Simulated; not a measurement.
# Cs_Al (0) in a 54-atom cell of AlN (F-43m), part 2 of 2

One charge state (0) of a substitutional impurity in AlN (F-43m), run in a cell of 54 host atoms with 1 Al taken out and 1 Cs put in.

Plane-wave PAW DFT, r2SCAN; relaxation and single points of a defect supercell.

So far: Starting point; Geometry, r2SCAN.

**3. Levels and charges at this geometry**

Level of this step: plane-wave PAW DFT, r2SCAN; single point of a neutral defect supercell on the structure relaxed with r2SCAN; PAW set soft_1.

The relaxed structure is kept and the sampling changed to a 2×2×2 shifted mesh. This run also reports how far each state near the gap is spread.

The sampling is now a 2×2×2 shifted mesh.

File q0.point/input.yaml:

```yaml
crystal:
  checkpoint: "../q0.relax.run"
  host: checkpoint
basis:
  ecutwfc: 500
  xc_grid: 2
hamiltonian:
  xc: r2scan
  pseudopotentials: { kind: paw, paw: { folder: soft_1 } }
kpoints:
  mp_grid: { grid: [2, 2, 2], shift: [0.5, 0.5, 0.5] }
scf:
  occupations: { method: fermi_dirac, width: 0.01 }
  max_iter: 60
output:
  forces: true
  eigenvalues: true
  charged_corrections:
    epsilon: 4.64
    static_epsilon: 8.51
    defect_position: [0.333333, 0.666667, 0.666667]
  eigenstates: { localisation: true }
  populations: true
  band_densities: [{ bands: [v1, v1] }, { bands: [c1, c1] }]
  write_density: true
  write_potential: true
  volumetric_format: npy
  elf: true
checkpoint:
  read: "../q0.relax.run"
  write: "../q0.point.run"
  compress: false
  write_wavefunctions: false
  write_every: 100000
```

The run is started by

```sh
$ dft run input.yaml --threads 4 --pin off --max-ram 7536MiB --backend cpu --events-out ev --progress --plain --runs-dir out
```

Numbers of over 12 decimals in the logs are rounded to 6 here.

Log:

```text
[...]
crystal.checkpoint: the structure is that of <dir>, a `relax` run, at its step 12: its result, under r2scan at a charge of 0 e; 54 atoms read, 0 with a starting moment; crystal.structure_sha256 for this input is
[...]
Crystal: 54 atoms, lattice volume = 563.102 Å³
Basis set: ecut = 500 eV, 14331 PW (Γ), exchange–correlation on 144×144×144 points (8 copies of the dense FFT grid, shifted against one another)
Bands: 165, of which v1, the nominal top of the filled ones, is band 111 counted from 1 (110 counted from 0)
Symmetry: 1 space group operations
[...]
k-points: 4 of 8 (time reversal used)
[...]
SCF iter   7: F=-30200.521513 eV  HF=-30200.521513 eV  |F-HF|=4.98e-8  |Δ(HF+E_count)|=   6.54e-8  Δρ=3.92e-6  dr2=8.47e-8  dr2_τ=1.43e-8  ethr=4.50e-11  ⟨swp⟩=17.8  Hψ=4736  notcnv=0
SCF 1 converged in 7 iterations: F = -30200.521513 eV  dr2 = 8.47e-8
[...]
SCF converged after 7 iterations
Free energy (F): -30200.521513 eV
[...]
Internal energy: -30200.521513 eV  (E = F + TS)
E sigma→0 (E₀):  -30200.521513 eV
Fermi energy:    9.308225 eV
[...]
--- Forces (eV/Å), atoms counted from 1 ---
  atom   1  Al     0.02517682     0.05345137     0.02470261
  atom   2  N     -0.04193771    -0.03888206    -0.02373600
  [... 15 atoms left out ...]
  atom  18  N     -0.43534851    -0.31509048     0.47193034
  [... 6 atoms left out ...]
  atom  25  Al     0.12197991     0.03089037     0.01693824
  [... 3 atoms left out ...]
  atom  29  Al     0.00691656     0.01880039     0.00909828
  atom  30  N     -0.04420922    -0.01146054    -0.04386736
  atom  31  Al     0.07092364     0.04358335    -0.02146981
  [... 2 atoms left out ...]
  atom  34  N      0.47797540    -0.31641899    -0.43639513
  atom  35  Cs     0.01966523     0.21832875     0.02411343
  atom  36  N     -0.09772193    -0.08706325    -0.10137171
  [... 10 atoms left out ...]
  atom  47  Al     0.01896584     0.02712943     0.12272312
  [... 5 atoms left out ...]
  atom  53  Al    -0.02286792     0.04252046     0.06977361
  [... 1 atom left out ...]
  max |Σ_I F_I| component: 2.47e-2 eV/Å
--- Band table (eV) ---
[...]
[... further k-points left out ...]
--- Löwdin populations: 54 sites ---
  site symbol       q [e]
     0     Al      1.8842
     1      N      6.0449
  [... 15 atoms left out ...]
    17      N      5.9631
  [... 6 atoms left out ...]
    24     Al      1.9079
  [... 3 atoms left out ...]
    28     Al      1.9218
    29      N      6.1596
    30     Al      1.9072
  [... 2 atoms left out ...]
    33      N      5.9630
    34     Cs      7.2122
    35      N      6.1601
  [... 10 atoms left out ...]
    46     Al      1.9079
  [... 5 atoms left out ...]
    52     Al      1.9072
  [... 1 atom left out ...]
  spilling = 0.009117 (of n_electrons = 222.000000)
--- Band densities, each state counted as filled ---
  window                                       electrons  max residual (eV)  cut levels
  bands: [v1, v1]                               2.000000             3.4e-9           0
  bands: [c1, c1]                               2.000000             3.0e-4           0
```

The job ended after 53 s (4 threads of Arm Neoverse V1, shared host; peak memory 2.5 GiB; 3.3 min of CPU time).

Under r2SCAN at a 2×2×2 shifted mesh the largest force component on this structure is 0.48 eV/Å, so it isn't at rest in these settings.

States next to the filling edge at the first k-point, on the run's own zero (eigenstates.tsv). The participation number counts the atoms that a state is spread over, of 54; bands count from 0.

| spin | band | energy (eV) | occupation | participation | largest share on | share |
| --- | --- | --- | --- | --- | --- | --- |
| both | 105 | 6.896 | 2.00 | 16.8 | N30 | 0.15 |
| both | 106 | 6.936 | 2.00 | 22.3 | N18 | 0.11 |
| both | 107 | 7.049 | 2.00 | 16.5 | N36 | 0.17 |
| both | 108 | 7.067 | 2.00 | 24.8 | N36 | 0.11 |
| both | 109 | 8.151 | 2.00 | 4.5 | N30 | 0.42 |
| both | 110 | 8.502 | 2.00 | 4.4 | N36 | 0.42 |
| both | 111 | 10.229 | 0.00 | 4.6 | N18 | 0.27 |
| both | 112 | 12.178 | 0.00 | 42.1 | Al13 | 0.05 |
| both | 113 | 12.291 | 0.00 | 46.1 | Al9 | 0.04 |
| both | 114 | 12.313 | 0.00 | 46.9 | Al9 | 0.04 |
| both | 115 | 12.515 | 0.00 | 49.8 | Al3 | 0.03 |

Under r2SCAN at the first k-point of a 2×2×2 shifted mesh, the highest filled state is spread over 4 of 54 atoms, and the lowest empty one, 1.73 eV above it, is spread over 5 of 54 atoms.

Valence electrons by atom (Löwdin), nearest atoms first, with the excess over far atoms of the same element, which can also hold differences between inequivalent host sites (the log counts sites from 0):

| atom | distance from the centre (Å) | electrons | excess |
| --- | --- | --- | --- |
| Cs35 | 0.58 | 7.212 | - |
| N30 | 2.12 | 6.160 | 0.108 |
| N36 | 2.15 | 6.160 | 0.108 |
| N34 | 2.37 | 5.963 | -0.089 |
| N18 | 2.38 | 5.963 | -0.089 |
| Al47 | 3.08 | 1.908 | 0.025 |
| Al25 | 3.08 | 1.908 | 0.025 |
| Al53 | 3.08 | 1.907 | 0.024 |

Smooth density of the highest filled band in the ac plane at fractional y = 0.667, through the centre, with atoms of Al and Cs within 0.45 Å of it.

Ten steps, logarithmic in the rise over the least value, from '0' (0.00 Å⁻³) to '9' (0.12 Å⁻³), each cell a mean:
```
10000011101210000000000000
22100123322443100000000002
33210024553455410110010002
33210113577556530121122101
23212443479965542133123211
12213677558995342134323310
01112589866887421024312210
00123468996577531012210100
00124555798535542001110000
00014565578732332000000000
01102466557641111000000000
01220245434430000001000000
00132013321110000001100000
11012101111222210001100000
01100100001233321000000000
00100000000123321000000000
00000000000011221000000000
00000000011110000000000000
00000000012321000000000000
00000000002332100011000000
00000000121122100001000000
00111000134420000000000000
00011000023442000000011000
00000000001222100000000000
```
Columns run along a (9.3 Å), rows up along c (9.3 Å). Atoms in or near the plane, at fractional coordinates: Al at (0.99, 0.02), Al at (0.00, 0.34), Al at (0.99, 0.67), Al at (0.34, 0.00), Al at (0.34, 0.32), Cs at (0.29, 0.62), Al at (0.67, 0.00), Al at (0.69, 0.33), Al at (0.66, 0.67).

Smooth density of the lowest empty band in the ac plane at fractional y = 0.667, through the centre, with atoms of Al and Cs within 0.45 Å of it.

Values in Å⁻³, 13 rows by 16 columns, each cell a mean:
```
0.00 0.00 0.00 0.00 0.00 0.00 0.00 0.00 0.00 0.00 0.00 0.00 0.00 0.00 0.01 0.00
0.01 0.03 0.00 0.01 0.01 0.00 0.00 0.00 0.00 0.00 0.00 0.00 0.00 0.00 0.01 0.01
0.01 0.08 0.02 0.06 0.07 0.02 0.00 0.00 0.00 0.00 0.00 0.00 0.00 0.00 0.00 0.01
0.00 0.02 0.01 0.12 0.18 0.05 0.00 0.00 0.00 0.00 0.00 0.00 0.00 0.00 0.00 0.00
0.00 0.00 0.00 0.05 0.04 0.02 0.10 0.04 0.01 0.00 0.00 0.00 0.00 0.00 0.00 0.00
0.00 0.00 0.00 0.00 0.01 0.10 0.18 0.08 0.02 0.00 0.00 0.00 0.00 0.00 0.00 0.00
0.00 0.00 0.00 0.00 0.00 0.01 0.02 0.02 0.01 0.00 0.00 0.00 0.00 0.00 0.00 0.00
0.00 0.00 0.00 0.00 0.00 0.00 0.02 0.07 0.04 0.01 0.00 0.00 0.00 0.00 0.00 0.00
0.00 0.00 0.00 0.00 0.00 0.00 0.00 0.01 0.01 0.00 0.00 0.00 0.00 0.00 0.00 0.00
0.00 0.00 0.00 0.00 0.00 0.00 0.00 0.00 0.01 0.01 0.00 0.00 0.00 0.00 0.00 0.00
0.00 0.00 0.00 0.00 0.00 0.00 0.00 0.00 0.00 0.00 0.00 0.01 0.01 0.00 0.00 0.00
0.00 0.00 0.00 0.00 0.00 0.00 0.00 0.00 0.00 0.00 0.00 0.00 0.00 0.01 0.00 0.00
0.00 0.00 0.00 0.00 0.00 0.00 0.00 0.00 0.00 0.00 0.00 0.00 0.00 0.01 0.01 0.00
```
Columns run along a (9.3 Å), rows up along c (9.3 Å). Atoms in or near the plane, at fractional coordinates: Al at (0.99, 0.02), Al at (0.00, 0.34), Al at (0.99, 0.67), Al at (0.34, 0.00), Al at (0.34, 0.32), Cs at (0.29, 0.62), Al at (0.67, 0.00), Al at (0.69, 0.33), Al at (0.66, 0.67).

Valence density in the ac plane at fractional y = 0.667, through the centre, with atoms of Al and Cs within 0.45 Å of it. It is the smooth field of the valence electrons, not physical close to the nuclei.

Ten even steps from '_' (0.1 e/Å³) to '@' (1.4 e/Å³), each cell a mean:
```
________________________....________________________
::....____________......____________....________....
====::..________..::----::________..::::::______..::
++**==::__________::==++==::..____::==++==::..__..::
==**++--......____..--**##==::..__::==##%%++::..__::
::====------==--::..::==**++--..__..--**@@##==..__..
__::::::--++####**--....------..____..--++++==::____
____....::**##++####--..........______..::::::..____
________..++##==--##**::__________________....______
......____::**##**####--____________....____________
::--::..__..--++####**--..________..::--::..______..
::==**==::__..::--====--..________..==++++::..____..
::++%%%%==::____....::--::..______..==%%@@**--..____
..==##@@##--..____..::==++==::..__..--**@@%%++::____
__::==++++--::______::==****==::____..--++**==::..__
____..::::::..______..--==++==::______..::::::::____
________....__________..::::::::..________......____
......______________________________________________
::----..________..::::::..________..::--::..______..
::++**==::______..--++++--..______..--++==::..____..
::**@@@@++::____..--**%%**--..____..==##%%++::..__..
..==%%@@##--..__..::++%%%%++::..__..--**@@##==::____
__::==++++--::____..--++**++--..____..--++++==::____
____..::::::..________::::::::..______..::::::..____
```
Columns run along a (9.3 Å), rows up along c (9.3 Å). Atoms in or near the plane, at fractional coordinates: Al at (0.99, 0.02), Al at (0.00, 0.34), Al at (0.99, 0.67), Al at (0.34, 0.00), Al at (0.34, 0.32), Cs at (0.29, 0.62), Al at (0.67, 0.00), Al at (0.69, 0.33), Al at (0.66, 0.67).

From the caveats of place-levels on the r2SCAN run of this state at a 2×2×2 shifted mesh, each cut to its opening words:

- charge 0: its alignment with the host at atomic sites is doubtful: the mean over the far sites moves by +0.2799 eV from their farther parts to their nearer, more than [...]

**4. What came out**

| Quantity | Value |
| --- | --- |
| charge | 0 |
| total moment | none, the run has no spin polarisation |
| energy gained in the first finished relaxation of this state as set up | 11.73 eV, from the randomly displaced start |
| largest displacement from the ideal sites | 0.58 Å |
| neighbours of Cs35 | N 2.13, N 2.13, N 2.50, N 2.52, Al 2.84, Al 2.84, Al 2.84, Al 2.84 Å |
| move of Cs35 off its site | 0.58 Å |
| highest filled state at the first k-point | spread over 4 of 54 atoms |
| lowest empty state at the first k-point | 1.73 eV above it, spread over 5 of 54 atoms |

**Reading.** At charge 0 the cell relaxes by 11.73 eV from its start (a figure that depends in part on that start) in its first finished relaxation; after the last one (r2SCAN) atoms stand up to 0.58 Å from the ideal sites; at the first k-point the highest filled state is spread over 4 of 54 atoms and the lowest empty one lies 1.73 eV above it. place-levels (r2SCAN) holds charge 0 at 0 μB (lowest) and 2 μB (0.12 eV over the lowest), and puts (+1/0) at 1.50 eV and (0/−1) at 2.39 eV above the valence top, with a gap of 3.92 eV. The energy fell by 11.727 eV from the randomly displaced start; against the sites as typed, Cs35 ends farthest off, by 0.58 Å, once the mean shift is taken out. Limits: r2SCAN makes the gap too small and tends to spread out bound carriers; spin–orbit coupling, which can matter with heavy atoms, is left out; force components of up to 0.48 eV/Å remain in a run at the final settings.

[Logs are printed without paths, hosts, clocks, repeated set-up lines and the standing remarks that a program may print on its own settings, such as how far it seeks lower states.]

[Hosts, paths, dates, database ids (printed as entryN), source tags and the programs' standing remarks are cut or masked in the printed files.]

[A defect's name tells the site on which it was built; relaxed atoms can leave that site.]

[For some hosts the program warned that the k-mesh of the response run may be too coarse for force constants and the static dielectric constant; such warnings are not shown here.]
